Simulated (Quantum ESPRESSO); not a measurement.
**Collinear magnetic orders of SmCrO3 with Quantum ESPRESSO**

Aim: find out which collinear order of SmCrO3 costs least.

Program: Quantum ESPRESSO 7.5. Level of theory: PBE; plane waves with SSSP 1.3 efficiency PBE potentials, no spin-orbit coupling. Results are calculated unless marked as measured.

## Step 1: The starting structure

The structure is cubic, space group Pm-3m (No. 221). Conventional cell: a = 3.860 Å, b = 3.860 Å, c = 3.860 Å, α = 90.00°, β = 90.00°, γ = 90.00°. Nearest to Sm lie 12 O at 2.73 Å. Cr has 6 O at 1.93 Å nearest. Nearest to O lie 2 Cr at 1.93 Å and 4 Sm at 2.73 Å. Farther neighbours and most contacts between anions are not listed.

The cell comes from the Crystallography Open Database.

## Step 2: Run 1, typed as ferro ++

The signs are those of the starting moments on the seeded atoms, the atoms that are given a moment.

pw.in reads:

```
&CONTROL
  calculation = 'scf'
  prefix = 'pwscf'
  outdir = './tmp'
  pseudo_dir = './pseudo'
  disk_io = 'nowf'
/
&SYSTEM
  ibrav = 0
  celldm(1) = 8
  nat = 5
  ntyp = 3
  ecutwfc = 55
  ecutrho = 440
  nbnd = 37
  occupations = 'smearing'
  smearing = 'fd'
  degauss = 0.00734986
  nspin = 2
  starting_magnetization(1) = 0.3125
  starting_magnetization(2) = 0.2143
  starting_magnetization(3) = 0
/
&ELECTRONS
  conv_thr = 1d-08
  electron_maxstep = 150
  mixing_beta = 0.3
/
ATOMIC_SPECIES
Sm    150.3600 Sm.paw.z_16.atompaw.wentzcovitch.v1.2.upf
Cr     51.9961 cr_pbe_v1.5.uspp.F.UPF
O      15.9990 O.pbe-n-kjpaw_psl.0.1.UPF
CELL_PARAMETERS alat
   0.9117928551319    0.0000000000000    0.0000000000000
   0.0000000000000    0.9117928551319    0.0000000000000
   0.0000000000000    0.0000000000000    0.9117928551319
ATOMIC_POSITIONS crystal
Sm      0.0000000000    0.0000000000    0.0000000000
Cr      0.5000000000    0.5000000000    0.5000000000
O       0.5000000000    0.5000000000    0.0000000000
O       0.0000000000    0.5000000000    0.5000000000
O       0.5000000000    0.0000000000    0.5000000000
K_POINTS automatic
6 6 6 0 0 0
```

The run is started by

```sh
$ OMP_NUM_THREADS=1 mpirun -n 2 pw.x -nk 2 -in pw.in > pw.out
```

Output:

```text
Program PWSCF v.7.5 starts

     file Sm.paw.z_16.atompaw.wentzcovitch.v1.2.upf: wavefunction(s)  6S 0P 5D 0D 4F 0F renormalized
     file O.pbe-n-kjpaw_psl.0.1.UPF: wavefunction(s)  2P renormalized
     Message from routine setup:
     using ibrav=0 with symmetry is DISCOURAGED, use correct ibrav instead

     K-points division:     npool     =       2
     Subspace diagonalization in iterative solution of the eigenvalue problem:

     G-vector sticks info
     --------------------
     sticks:   dense  smooth     PW     G-vecs:    dense   smooth      PW
     Sum        1877     941    285                60557    21367    3575

     Using Slab Decomposition

     bravais-lattice index     =            0
     lattice parameter (alat)  =       8.0000  a.u.
     unit-cell volume          =     388.1133 (a.u.)^3
     number of atoms/cell      =            5
     number of atomic types    =            3
     number of electrons       =        48.00
     number of Kohn-Sham states=           37
     kinetic-energy cutoff     =      55.0000  Ry
     charge density cutoff     =     440.0000  Ry
     scf convergence threshold =      1.0E-08
     mixing beta               =       0.3000
     number of iterations used =            8  plain     mixing
     Exchange-correlation= SLA  PW   PBX  PBC
                           (   1   4   3   4   0   0   0)

     celldm(1)=   8.000000  celldm(2)=   0.000000  celldm(3)=   0.000000
     celldm(4)=   0.000000  celldm(5)=   0.000000  celldm(6)=   0.000000

     crystal axes: (cart. coord. in units of alat)
               a(1) = (   0.911793   0.000000   0.000000 )
               a(2) = (   0.000000   0.911793   0.000000 )
               a(3) = (   0.000000   0.000000   0.911793 )

     reciprocal axes: (cart. coord. in units 2 pi/alat)
               b(1) = (  1.096740  0.000000  0.000000 )
               b(2) = (  0.000000  1.096740  0.000000 )
               b(3) = (  0.000000  0.000000  1.096740 )

     PseudoPot. # 1 for Sm read from file:
     Sm.paw.z_16.atompaw.wentzcovitch.v1.2.upf
     Pseudo is Projector augmented-wave + core cor, Zval = 16.0
     Generated using ATOMPAW code
     Shape of augmentation charge: BESSEL
     Using radial grid of 1107 points,  8 beta functions with:
                l(1) =   0
                l(2) =   0
                l(3) =   1
                l(4) =   1
                l(5) =   2
                l(6) =   2
                l(7) =   3
                l(8) =   3
     Q(r) pseudized with 0 coefficients

     PseudoPot. # 2 for Cr read from file:
     cr_pbe_v1.5.uspp.F.UPF
     Pseudo is Ultrasoft + core correction, Zval = 14.0
     Generated by new atomic code, or converted to UPF format
     Using radial grid of  857 points,  6 beta functions with:
                l(1) =   0
                l(2) =   0
                l(3) =   1
                l(4) =   1
                l(5) =   2
                l(6) =   2
     Q(r) pseudized with  8 coefficients,  rinner =    0.950   0.950   0.950
                                                       0.950   0.950

     PseudoPot. # 3 for O  read from file:
     O.pbe-n-kjpaw_psl.0.1.UPF
     Pseudo is Projector augmented-wave + core cor, Zval =  6.0
     Generated using "atomic" code by A. Dal Corso  v.5.0.99 svn rev. 10869
     Shape of augmentation charge: BESSEL
     Using radial grid of 1095 points,  4 beta functions with:
                l(1) =   0
                l(2) =   0
                l(3) =   1
                l(4) =   1
     Q(r) pseudized with 0 coefficients

     atomic species   valence    mass     pseudopotential
     Sm               16.00   150.36000     Sm( 1.00)
     Cr               14.00    51.99610     Cr( 1.00)
     O                 6.00    15.99900     O ( 1.00)

     Starting magnetic structure
     atomic species   magnetization
     Sm              0.312
     Cr              0.214
     O               0.000

     48 Sym. Ops., with inversion, found

   Cartesian axes

     site n.     atom                  positions (alat units)
         1        Sm     tau(   1) = (   0.0000000   0.0000000   0.0000000  )
         2        Cr     tau(   2) = (   0.4558964   0.4558964   0.4558964  )
         3        O      tau(   3) = (   0.4558964   0.4558964   0.0000000  )
         4        O      tau(   4) = (   0.0000000   0.4558964   0.4558964  )
         5        O      tau(   5) = (   0.4558964   0.0000000   0.4558964  )

     number of k points=    20  Fermi-Dirac smearing, width (Ry)=  0.0073
                       cart. coord. in units 2pi/alat
        k(    1) = (   0.0000000   0.0000000   0.0000000), wk =   0.0046296
        k(    2) = (   0.0000000   0.0000000   0.1827901), wk =   0.0277778
        k(    3) = (   0.0000000   0.0000000   0.3655801), wk =   0.0277778
        k(    4) = (   0.0000000   0.0000000  -0.5483702), wk =   0.0138889
        k(    5) = (   0.0000000   0.1827901   0.1827901), wk =   0.0555556
        [... 15 further k-points ...]

     Dense  grid:    60557 G-vectors     FFT dimensions: (  50,  50,  50)

     Smooth grid:    21367 G-vectors     FFT dimensions: (  36,  36,  36)

     Check: negative core charge=   -0.000003
     Generating pointlists ...
     new r_m :   0.2660 (alat units)  2.1276 (a.u.) for type    1
     new r_m :   0.1881 (alat units)  1.5045 (a.u.) for type    2
     new r_m :   0.1881 (alat units)  1.5045 (a.u.) for type    3

     Initial potential from superposition of free atoms

     starting charge      46.9944, renormalised to      48.0000

     negative rho (up, down):  6.019E-04 3.886E-04
     Starting wfcs are   54 randomized atomic wfcs
     Checking if some PAW data can be deallocated...

     Self-consistent Calculation

     iteration #  1     ecut=    55.00 Ry     beta= 0.30
     Davidson diagonalization with overlap
     ethr =  1.00E-02,  avg # of iterations =  2.0

     negative rho (up, down):  3.243E-04 5.934E-04

     total energy              =    -904.14994040 Ry
     estimated scf accuracy    <       2.66574459 Ry

     total magnetization       =     7.31 Bohr mag/cell
     absolute magnetization    =     7.38 Bohr mag/cell

     iteration #  2     ecut=    55.00 Ry     beta= 0.30
     Davidson diagonalization with overlap
     ethr =  5.55E-03,  avg # of iterations =  2.0

     negative rho (up, down):  3.657E-04 6.232E-04

     total energy              =    -901.20297042 Ry
     estimated scf accuracy    <      60.25405917 Ry

     total magnetization       =     0.43 Bohr mag/cell
     absolute magnetization    =     0.50 Bohr mag/cell

     iteration #  3     ecut=    55.00 Ry     beta= 0.30
     Davidson diagonalization with overlap
     ethr =  5.55E-03,  avg # of iterations =  2.0

     negative rho (up, down):  2.363E-04 1.004E-03

     total energy              =    -905.12674640 Ry
     estimated scf accuracy    <       3.31144950 Ry

     total magnetization       =     6.55 Bohr mag/cell
     absolute magnetization    =     6.62 Bohr mag/cell

     [... further iterations left out ...]

     iteration # 17     ecut=    55.00 Ry     beta= 0.30
     Davidson diagonalization with overlap
     ethr =  2.22E-09,  avg # of iterations =  1.1

     negative rho (up, down):  0.000E+00 3.510E-03

     total energy              =    -905.31149053 Ry
     estimated scf accuracy    <       0.00000008 Ry

     total magnetization       =     8.00 Bohr mag/cell
     absolute magnetization    =     8.13 Bohr mag/cell

     iteration # 18     ecut=    55.00 Ry     beta= 0.30
     Davidson diagonalization with overlap
     ethr =  1.65E-10,  avg # of iterations =  1.8

     negative rho (up, down):  0.000E+00 3.510E-03

     total energy              =    -905.31149053 Ry
     estimated scf accuracy    <       0.00000005 Ry

     total magnetization       =     8.00 Bohr mag/cell
     absolute magnetization    =     8.13 Bohr mag/cell

     iteration # 19     ecut=    55.00 Ry     beta= 0.30
     Davidson diagonalization with overlap
     ethr =  9.67E-11,  avg # of iterations =  2.1

     negative rho (up, down):  0.000E+00 3.510E-03

     total energy              =    -905.31149053 Ry
     estimated scf accuracy    <       0.00000006 Ry

     total magnetization       =     8.00 Bohr mag/cell
     absolute magnetization    =     8.13 Bohr mag/cell

     iteration # 20     ecut=    55.00 Ry     beta= 0.30
     Davidson diagonalization with overlap
     ethr =  9.67E-11,  avg # of iterations =  1.0

     negative rho (up, down):  0.000E+00 3.510E-03

     Magnetic moment per site  (integrated on atomic sphere of radius R)
     atom   1 (R=0.266)  charge= 12.9257  magn=  5.3696
     atom   2 (R=0.188)  charge= 10.7412  magn=  2.0159
     atom   3 (R=0.188)  charge=  5.3388  magn= -0.0053
     atom   4 (R=0.188)  charge=  5.3388  magn= -0.0053
     atom   5 (R=0.188)  charge=  5.3388  magn= -0.0053

     End of self-consistent calculation

     [... lines left out ...]
     the Fermi energy is    14.0717 ev

!    total energy              =    -905.31149054 Ry
     estimated scf accuracy    <          1.4E-10 Ry
     smearing contrib. (-TS)   =      -0.01760120 Ry
     internal energy E=F+TS    =    -905.29388934 Ry

     The total energy is F=E-TS. E is the sum of the following terms:
     one-electron contribution =    -128.23797251 Ry
     hartree contribution      =     101.09626355 Ry
     xc contribution           =     -63.77148063 Ry
     ewald contribution        =    -336.95438936 Ry
     one-center paw contrib.   =    -477.42631040 Ry

     total magnetization       =     8.00 Bohr mag/cell
     absolute magnetization    =     8.13 Bohr mag/cell

     convergence has been achieved in  20 iterations

=------------------------------------------------------------------------------=
   JOB DONE.
=------------------------------------------------------------------------------=
```

Run time: 46 s. Hardware: 2 MPI ranks of AMD EPYC 9R45, shared host; peak memory 0.82 GiB; 91 s of CPU time.

Spin moment in the atom's sphere by atom:

```
atom  spin moment in the atom's sphere (μB)
 Sm1                                   5.37
 Cr2                                   2.02
  O3                                  -0.01
  O4                                  -0.01
  O5                                  -0.01
```

Numbers from this step:

```
smearing term TS       : 0.2395 eV
magnetization          : 7.999 μB
absolute magnetization : 8.133 μB
final state            : ferromagnetic
```

Spin density in the ac plane at fractional y = 0.500, with atoms of Cr and O within 0.2 Å of it.

Ten even steps from '0' (-0.1 e/Å³) to '9' (2.9 e/Å³), each cell a mean:
```
00000000000000
00000000000000
00000000000000
00000000000000
00000110100000
00000265510000
00000189500000
00000288610000
00000221210000
00000000000000
00000000000000
00000000000000
00000000000000
00000000000000
```
Columns run along a (3.9 Å), rows up along c (3.9 Å). Atoms in or near the plane, at fractional coordinates: Cr at (0.50, 0.50), O at (0.50, 0.00), O at (0.00, 0.50).

Valence density in the ac plane at fractional y = 0.500, with atoms of Cr and O within 0.2 Å of it. It is the smooth field of the valence electrons, not physical close to the nuclei.

Ten even steps from '_' (0 e/Å³) to '@' (13 e/Å³), each cell a mean:
```
__________::====--..________
__________..::::..__________
____________________________
____________________________
..__________..::..________..
--::..____--%%@@**..____..--
==--..____++@@**@@::____::==
==--..____==@@@@%%..____::==
::..______..==++--______..::
____________________________
____________________________
____________......__________
__________..----::__________
__________::====--..________
```
Columns run along a (3.9 Å), rows up along c (3.9 Å). Atoms in or near the plane, at fractional coordinates: Cr at (0.50, 0.50), O at (0.50, 0.00), O at (0.00, 0.50).

(Continued in part 2 of 3.)

[Logs and program files are shortened in this print: banners, set-up blocks, solver, clock and traceback lines can be left out without a mark of their own.]

[Logs are printed without paths, hosts, clocks, repeated set-up lines and the standing remarks that a program may print on its own settings, such as how far it seeks lower states.]

[Hosts, paths, dates, database ids (printed as entryN), source tags and the programs' standing remarks are cut or masked in the printed files.]

[Where a cell is said to come from a database of computed structures, the database is the Materials Project.]
